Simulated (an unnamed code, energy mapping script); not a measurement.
**EuO: J from the energies of magnetic orders**

Wanted: the magnetic order of EuO, its couplings and an estimate of its ordering temperature, by PBEsol.

Calculated with the unnamed code; PBEsol; plane waves, collinear spin, no spin–orbit coupling.

Experimental background.

“Growth of EuO single crystals at reduced temperatures” (2016, arxiv:1611.07465) quotes from earlier work for EuO, rock salt (undoped EuO, earlier literature): ordering temperature (Curie temperature of pristine EuO) 69 K [literature value quoted for comparison].

Most raw output is cut from this account.

In doubt: warnings of the run leave room for a lower electronic state (steps 3, 5, 7, 9, 11, 13), so energies may not be the lowest and differences between runs may mislead.

### 1. Set-up

It takes space group Fm-3m (No. 225, cubic). Conventional cell: a = 5.144 Å, b = 5.144 Å, c = 5.144 Å, α = 90.00°, β = 90.00°, γ = 90.00°. Eu has 6 O at 2.57 Å nearest. Nearest to O lie 6 Eu at 2.57 Å. Farther neighbours and most contacts between anions are not listed.

As a file:

```cif
data_structure
_symmetry_space_group_name_H-M 'Fm-3m'
_symmetry_Int_Tables_number 225
_cell_length_a 5.1439
_cell_length_b 5.1439
_cell_length_c 5.1439
_cell_angle_alpha 90.000
_cell_angle_beta 90.000
_cell_angle_gamma 90.000
_cell_volume 136.11
loop_
_atom_site_label
_atom_site_type_symbol
_atom_site_symmetry_multiplicity
_atom_site_Wyckoff_symbol
_atom_site_fract_x
_atom_site_fract_y
_atom_site_fract_z
_atom_site_occupancy
Eu1 Eu 4 a 0.00000 0.00000 0.00000 1
O1 O 4 b 0.50000 0.00000 0.00000 1
```

A plain semilocal functional is the cheapest rung. It tends to spread open shells too far.

### 2. Parallel start in cell A (4 atoms)

Each cell gets its own parallel run on the same mesh, so that most of the mesh error cancels in the differences.

input.yaml

```yaml
crystal:
  lattice:
    - [0.0, -2.57195, -2.57195]
    - [-2.57195, 0.0, -2.57195]
    - [2.57195, 2.57195, -5.1439]
  atoms:
    - { symbol: Eu, position: [0.5, 0.5, 0.5], spin: 7.0 }
    - { symbol: Eu, position: [0.0, 0.0, 0.0], spin: 7.0 }
    - { symbol: O, position: [0.75, 0.75, 0.75] }
    - { symbol: O, position: [0.25, 0.25, 0.25] }
magnetization:
  spin_polarized: true
kpoints:
  mp_grid: { grid: [9, 9, 9] }
hamiltonian:
  xc: pbesol
scf:
  occupations: { method: fermi_dirac, width: 0.05 }
output:
  eigenvalues: true
```

Run with:

```console
> dft run input.yaml --threads 8 --pin off --max-ram 61440MiB --backend cuda --events-out ev --progress --plain --runs-dir out --max-vram 78GiB
```

Run time: 2.1 s. Hardware: 1 × NVIDIA GB200 with 8 threads of Arm Neoverse V2, shared host; peak memory 1.1 GiB.

Spin moment in the sphere by atom:

```
atom  spin moment in the sphere (μB)
 Eu1                            6.60
 Eu2                            6.60
  O3                           -0.08
  O4                           -0.08
```

The run ends ferromagnetic.

### 3. Run 2 (compensated +−; cell A, 4 atoms)

This order reverses 6 of the 12 neighbours at 3.64 Å, 6 of the 6 neighbours at 5.14 Å and 12 of the 24 neighbours at 6.30 Å, counted for an average magnetic atom.

Edit input.yaml of step 2 so:

```diff
@@ -7,3 +7,3 @@
     - { symbol: Eu, position: [0.5, 0.5, 0.5], spin: 7.0 }
-    - { symbol: Eu, position: [0.0, 0.0, 0.0], spin: 7.0 }
+    - { symbol: Eu, position: [0.0, 0.0, 0.0], spin: -7.0 }
     - { symbol: O, position: [0.75, 0.75, 0.75] }
```

Run time: 2.6 s. Hardware: 1 × NVIDIA GB200 with 8 threads; peak memory 1.1 GiB.

Spin moment in the sphere by atom:

```
atom  spin moment in the sphere (μB)
 Eu1                            6.55
 Eu2                           -6.55
  O3                            0.00
  O4                            0.00
```

The run ends antiferromagnetic, 46.60 meV a magnetic atom above the parallel order of its cell (energies taken at zero occupation width, not the printed F).

### 4. Parallel start in cell B (4 atoms)

A new cell needs its own zero of energy.

This run holds the same structure in another cell (c 6.300 → 5.144 Å, α 73.2 → 90.0°, β 73.2 → 90.0°, γ 60.0 → 90.0°).

input.yaml, the sections that differ from step 3:

```yaml
crystal:
  lattice:
    - [0.0, -2.57195, -2.57195]
    - [0.0, 2.57195, -2.57195]
    - [5.1439, 0.0, 0.0]
  atoms:
    - { symbol: Eu, position: [0.5, 0.5, 0.5], spin: 7.0 }
    - { symbol: Eu, position: [0.0, 0.0, 0.0], spin: 7.0 }
    - { symbol: O, position: [0.5, 0.5, 0.0] }
    - { symbol: O, position: [0.0, 0.0, 0.5] }
kpoints:
  mp_grid: { grid: [8, 8, 6] }
# magnetization, hamiltonian, scf, output: as in step 3
```

The job ended after 2.3 s (1 × NVIDIA GB200 with 8 threads; peak memory 1.1 GiB).

The run ends ferromagnetic. For each magnetic atom its energy differs from the parallel run of the first cell by 0.18 meV, an error that one common reference would have brought in.

### 5. Run 4 (compensated +−; cell B, 4 atoms)

This order reverses 8 of the 12 neighbours at 3.64 Å, 0 of the 6 neighbours at 5.14 Å and 16 of the 24 neighbours at 6.30 Å, counted for an average magnetic atom.

Edit input.yaml of step 4 so:

```diff
@@ -7,3 +7,3 @@
     - { symbol: Eu, position: [0.5, 0.5, 0.5], spin: 7.0 }
-    - { symbol: Eu, position: [0.0, 0.0, 0.0], spin: 7.0 }
+    - { symbol: Eu, position: [0.0, 0.0, 0.0], spin: -7.0 }
     - { symbol: O, position: [0.5, 0.5, 0.0] }
```

The job ended after 2.1 s (1 × NVIDIA GB200 with 8 threads; peak memory 1.2 GiB).

The run ends antiferromagnetic, 39.89 meV a magnetic atom above the parallel order of its cell (energies taken at zero occupation width, not the printed F).

### 6. Parallel start in cell C (6 atoms)

input.yaml, the sections that differ from step 5:

```yaml
crystal:
  lattice:
    - [0.0, 2.57195, 2.57195]
    - [0.0, 2.57195, -2.57195]
    - [-7.71585, -2.57195, 0.0]
  atoms:
    - { symbol: Eu, position: [0.0, 0.0, 0.0], spin: 7.0 }
    - { symbol: Eu, position: [0.333333333, 0.333333333, 0.666666667], spin: 7.0 }
    - { symbol: Eu, position: [0.666666667, 0.666666667, 0.333333333], spin: 7.0 }
    - { symbol: O, position: [0.833333333, 0.833333333, 0.666666667] }
    - { symbol: O, position: [0.166666667, 0.166666667, 0.333333333] }
    - { symbol: O, position: [0.5, 0.5, 0.0] }
kpoints:
  mp_grid: { grid: [8, 8, 8] }
# magnetization, hamiltonian, scf, output: as in step 5
```

It took 3 s on 1 × NVIDIA GB200 with 8 threads; peak memory 1.2 GiB.

The run ends ferromagnetic. For each magnetic atom its energy differs from the parallel run of the first cell by 0.26 meV, an error that one common reference would have brought in.

### 7. Uncompensated ++− start in cell C (6 atoms)

This order reverses 5.33 of the 12 neighbours at 3.64 Å, 1.33 of the 6 neighbours at 5.14 Å and 16 of the 24 neighbours at 6.30 Å, counted for an average magnetic atom.

Edit input.yaml of step 6 so:

```diff
@@ -8,3 +8,3 @@
     - { symbol: Eu, position: [0.333333333, 0.333333333, 0.666666667], spin: 7.0 }
-    - { symbol: Eu, position: [0.666666667, 0.666666667, 0.333333333], spin: 7.0 }
+    - { symbol: Eu, position: [0.666666667, 0.666666667, 0.333333333], spin: -7.0 }
     - { symbol: O, position: [0.833333333, 0.833333333, 0.666666667] }
```

Elapsed: 3.3 s, on 1 × NVIDIA GB200 with 8 threads; peak memory 1.1 GiB; 14 s of CPU time.

The run ends ferrimagnetic, 28.41 meV a magnetic atom above the parallel order of its cell (energies taken at zero occupation width, not the printed F).

### 8. Run 7 (parallel; cell D, 6 atoms)

The parallel order again, as the reference for this cell.

This run holds the same structure in another cell (b 3.637 → 5.144 Å, c 8.133 → 6.300 Å, α 102.9 → 114.1°, β 102.9 → 106.8°).

input.yaml, the sections that differ from step 7:

```yaml
crystal:
  lattice:
    - [0.0, -2.57195, -2.57195]
    - [-5.1439, 0.0, 0.0]
    - [2.57195, 5.1439, -2.57195]
  atoms:
    - { symbol: Eu, position: [0.666666667, 0.666666667, 0.333333333], spin: 7.0 }
    - { symbol: Eu, position: [0.333333333, 0.333333333, 0.666666667], spin: 7.0 }
    - { symbol: Eu, position: [0.0, 0.0, 0.0], spin: 7.0 }
    - { symbol: O, position: [0.666666667, 0.166666667, 0.333333333] }
    - { symbol: O, position: [0.333333333, 0.833333333, 0.666666667] }
    - { symbol: O, position: [0.0, 0.5, 0.0] }
# magnetization, kpoints, hamiltonian, scf, output: as in step 7
```

The job ended after 3.7 s (1 × NVIDIA GB200 with 8 threads; peak memory 1.2 GiB).

The run ends ferromagnetic. For each magnetic atom its energy differs from the parallel run of the first cell by 0.03 meV, an error that one common reference would have brought in.

### 9. Run 8 (uncompensated ++−; cell D, 6 atoms)

This order reverses 6.67 of the 12 neighbours at 3.64 Å, 2.67 of the 6 neighbours at 5.14 Å and 8 of the 24 neighbours at 6.30 Å, counted for an average magnetic atom.

Edit input.yaml of step 8 so:

```diff
@@ -8,3 +8,3 @@
     - { symbol: Eu, position: [0.333333333, 0.333333333, 0.666666667], spin: 7.0 }
-    - { symbol: Eu, position: [0.0, 0.0, 0.0], spin: 7.0 }
+    - { symbol: Eu, position: [0.0, 0.0, 0.0], spin: -7.0 }
     - { symbol: O, position: [0.666666667, 0.166666667, 0.333333333] }
```

Wall time 4.6 s (1 × NVIDIA GB200 with 8 threads); peak memory 1.3 GiB.

The run ends ferrimagnetic, 44.01 meV a magnetic atom above the parallel order of its cell (energies taken at zero occupation width, not the printed F).

### 10. Run 9 (parallel; cell E, 6 atoms)

This run holds the same structure in another cell (b 5.144 → 3.637 Å, c 6.300 → 8.909 Å, α 114.1 → 90.0°, β 106.8 → 90.0°, γ 90.0 → 120.0°).

input.yaml

```yaml
crystal:
  lattice:
    - [0.0, 2.57195, 2.57195]
    - [-2.57195, 0.0, -2.57195]
    - [-5.1439, -5.1439, 5.1439]
  atoms:
    - { symbol: Eu, position: [0.0, 0.0, 0.0], spin: 7.0 }
    - { symbol: Eu, position: [0.333333333, 0.666666667, 0.666666667], spin: 7.0 }
    - { symbol: Eu, position: [0.666666667, 0.333333333, 0.333333333], spin: 7.0 }
    - { symbol: O, position: [0.666666667, 0.333333333, 0.833333333] }
    - { symbol: O, position: [0.0, 0.0, 0.5] }
    - { symbol: O, position: [0.333333333, 0.666666667, 0.166666667] }
magnetization:
  spin_polarized: true
kpoints:
  mp_grid: { grid: [9, 9, 3] }
hamiltonian:
  xc: pbesol
scf:
  occupations: { method: fermi_dirac, width: 0.05 }
output:
  eigenvalues: true
```

Wall time 2.1 s (1 × NVIDIA GB200 with 8 threads); peak memory 1.2 GiB.

The run ends ferromagnetic. For each magnetic atom its energy differs from the parallel run of the first cell by -0.11 meV, an error that one common reference would have brought in.

### 11. Order 10: uncompensated ++−, cell E of 6 atoms

This order reverses 4 of the 12 neighbours at 3.64 Å, 4 of the 6 neighbours at 5.14 Å and 12 of the 24 neighbours at 6.30 Å, counted for an average magnetic atom.

Edit input.yaml of step 10 so:

```diff
@@ -8,3 +8,3 @@
     - { symbol: Eu, position: [0.333333333, 0.666666667, 0.666666667], spin: 7.0 }
-    - { symbol: Eu, position: [0.666666667, 0.333333333, 0.333333333], spin: 7.0 }
+    - { symbol: Eu, position: [0.666666667, 0.333333333, 0.333333333], spin: -7.0 }
     - { symbol: O, position: [0.666666667, 0.333333333, 0.833333333] }
```

Wall time 2.5 s (1 × NVIDIA GB200 with 8 threads); peak memory 1.2 GiB; 8.9 s of CPU time.

The run ends ferrimagnetic, 28.46 meV a magnetic atom above the parallel order of its cell (energies taken at zero occupation width, not the printed F).

### 12. Order 11: parallel, cell F of 8 atoms

input.yaml

```yaml
crystal:
  lattice:
    - [0.0, 2.57195, 2.57195]
    - [0.0, 2.57195, -2.57195]
    - [-10.2878, 0.0, 0.0]
  atoms:
    - { symbol: Eu, position: [0.0, 0.0, 0.0], spin: 7.0 }
    - { symbol: Eu, position: [0.0, 0.0, 0.5], spin: 7.0 }
    - { symbol: Eu, position: [0.5, 0.5, 0.25], spin: 7.0 }
    - { symbol: Eu, position: [0.5, 0.5, 0.75], spin: 7.0 }
    - { symbol: O, position: [0.0, 0.0, 0.75] }
    - { symbol: O, position: [0.0, 0.0, 0.25] }
    - { symbol: O, position: [0.5, 0.5, 0.0] }
    - { symbol: O, position: [0.5, 0.5, 0.5] }
magnetization:
  spin_polarized: true
kpoints:
  mp_grid: { grid: [8, 8, 3] }
hamiltonian:
  xc: pbesol
scf:
  occupations: { method: fermi_dirac, width: 0.05 }
output:
  eigenvalues: true
```

It took 2.6 s on 1 × NVIDIA GB200 with 8 threads; peak memory 1.2 GiB; 9.7 s of CPU time.

The run ends ferromagnetic. For each magnetic atom its energy differs from the parallel run of the first cell by 0.18 meV, an error that one common reference would have brought in.

### 13. Run 12 (compensated +−+−; cell F, 8 atoms)

This order reverses 4 of the 12 neighbours at 3.64 Å, 2 of the 6 neighbours at 5.14 Å and 16 of the 24 neighbours at 6.30 Å, counted for an average magnetic atom.

input.yaml, the sections that differ from step 12:

```yaml
crystal:
  lattice:
    - [0.0, 2.57195, 2.57195]
    - [0.0, 2.57195, -2.57195]
    - [-10.2878, 0.0, 0.0]
  atoms:
    - { symbol: Eu, position: [0.0, 0.0, 0.0], spin: 7.0 }
    - { symbol: Eu, position: [0.0, 0.0, 0.5], spin: -7.0 }
    - { symbol: Eu, position: [0.5, 0.5, 0.25], spin: 7.0 }
    - { symbol: Eu, position: [0.5, 0.5, 0.75], spin: -7.0 }
    - { symbol: O, position: [0.0, 0.0, 0.75] }
    - { symbol: O, position: [0.0, 0.0, 0.25] }
    - { symbol: O, position: [0.5, 0.5, 0.0] }
    - { symbol: O, position: [0.5, 0.5, 0.5] }
# magnetization, kpoints, hamiltonian, scf, output: as in step 12
```

Run time: 3 s. Hardware: 1 × NVIDIA GB200 with 8 threads; peak memory 1.2 GiB; 11 s of CPU time.

The run ends antiferromagnetic, 21.15 meV a magnetic atom above the parallel order of its cell (energies taken at zero occupation width, not the printed F).

### 14. Mapping onto a Heisenberg model

Each energy difference is a sum of couplings weighted by the pairs that the order reverses. A few near shells are fitted to the differences by least squares. Energies are those extrapolated to zero occupation width, not the free energies F.

Energies from the parallel order of the same cell:

```
                      order  atoms  energy (meV a magnetic atom)  moments (μB)  moments kept as typed  opposed neighbours at 3.64, 5.14, 6.30 Å
         parallel in cell A      4                          0.00          6.60                    yes                                   0, 0, 0
   compensated +− in cell A      4                         46.60          6.55                    yes                                  6, 6, 12
         parallel in cell B      4                          0.00          6.60                    yes                                   0, 0, 0
   compensated +− in cell B      4                         39.89          6.54                    yes                                  8, 0, 16
         parallel in cell C      6                          0.00          6.60                    yes                                   0, 0, 0
uncompensated ++− in cell C      6                         28.41  6.54 to 6.57                    yes                            5.33, 1.33, 16
         parallel in cell D      6                          0.00          6.60                    yes                                   0, 0, 0
uncompensated ++− in cell D      6                         44.01  6.52 to 6.56                    yes                             6.67, 2.67, 8
         parallel in cell E      6                          0.00          6.61                    yes                                   0, 0, 0
uncompensated ++− in cell E      6                         28.46  6.54 to 6.57                    yes                                  4, 4, 12
         parallel in cell F      8                          0.00          6.60                    yes                                   0, 0, 0
 compensated +−+− in cell F      8                         21.15          6.56                    yes                                  4, 2, 16
```

Fitted to E = −Σ J e·e over ordered pairs of unit vectors (J > 0 favours parallel moments):

```
 pair  distance (Å)  neighbours  J (meV)
Eu–Eu          3.64          12     3.13
Eu–Eu          5.14           6     1.39
Eu–Eu          6.30          24   -0.269
Eu–Eu          7.28          12   0.0113
Eu–Eu          8.13          24  -0.0493
```

Adding the shell at 8.91 Å gives 3.1, 1.6, -0.21, 0.028, -0.095 and -0.14 meV and a mean-field temperature of 299 K, an exact solve that tests nothing.

The script's first fit left out a shell that the energies need; these couplings, and the temperatures drawn from them, were computed anew from the same energies.

In mean field these couplings order at 298 K, at q = 0 (the pattern repeats with the chemical cell).

### 15. Monte Carlo

Mean field ignores fluctuations and overstates the ordering temperature, so the model is also sampled. The heat capacity peaks where order sets in.

Classical unit spins with these couplings on 8×8×4 copies of a cell that holds the lowest order (512 spins), heat-bath sweeps, cooled from random directions, 300 sweeps to settle and 900 measured at each temperature.

```
T (K)  order along the lowest pattern  net moment  heat capacity (k_B a spin)
 35.7                            0.95        0.95                        1.21
 66.4                            0.90        0.90                        1.19
 97.1                            0.84        0.84                        1.09
  128                            0.78        0.78                        1.43
  158                            0.70        0.70                        1.55
  189                            0.60        0.60                        1.82
  205                            0.53        0.53                        1.98
  220                            0.43        0.43                        2.10
  235                            0.30        0.30                        1.71
  266                            0.16        0.16                        0.76
  297                            0.11        0.11                        0.40
  327                            0.09        0.09                        0.30
```

The smoothed heat capacity peaks at 212 K.

### 16. Beside the first set of runs

The first set of orders, under PBEsol+U (6 eV), took 36 s of wall time summed over its finished orders (seed run apart), these 34 s.

The two sets resolve different shells, so couplings and temperatures are not set side by side. The lowest order is parallel here and parallel in the first set.

### 17. What came out

| Item | Value |
| --- | --- |
| lowest order tried | parallel |
| largest fitted value, Eu–Eu at 3.64 Å | 3.13 meV |
| ordering temperature, mean field | 298 K |
| heat-capacity peak, Monte Carlo | 212 K |

In words: Of the orders tried, EuO prefers parallel moments under PBEsol, and the heat capacity of the fitted model peaks near 212 K (Monte Carlo, classical spins). The largest fitted coupling is the Eu–Eu pair at 3.64 Å, ferromagnetic at 3.1 meV, across a ligand at about 90°. The orders also reverse pairs at 8.91 Å, which are not fitted, so the fitted values hold their part too. With 6 differences for 5 couplings the fit misses by 0.28 meV at most, a small part of the spread. In the fitted orders moments change by up to 1.2 % against the parallel run of the same cell, so their size stays put. Every order is gapless on its mesh at this level. In a metal exchange reaches farther, and a short model of fixed moments is less apt; where the compound is in fact an insulator, these couplings come from a wrongly metallic state. Monte Carlo puts the peak at 0.71 of the mean-field temperature, since mean field leaves out fluctuations. In tests on simple cubic and body-centred models such peaks lay 5 to 6 % under the bulk value.

Computed beside measured:

| quantity | measured | PBEsol, Monte Carlo |
| --- | --- | --- |
| ordering temperature (spin model) (K) | 69 | 212 (+207.7 %) |

Measured values from arxiv:1611.07465 (2016).

Verdict: The ordering temperature is off by +207.7 %. No cell relaxation is part of this session.

[Logs and program files are shortened in this print: banners, set-up blocks, solver, clock and traceback lines can be left out without a mark of their own.]

[Logs are printed without paths, hosts, clocks, repeated set-up lines and the standing remarks that a program may print on its own settings, such as how far it seeks lower states.]

[Hosts, paths, dates, database ids (printed as entryN), source tags and the programs' standing remarks are cut or masked in the printed files.]

[Where a cell is said to come from a database of computed structures, the database is the Materials Project.]
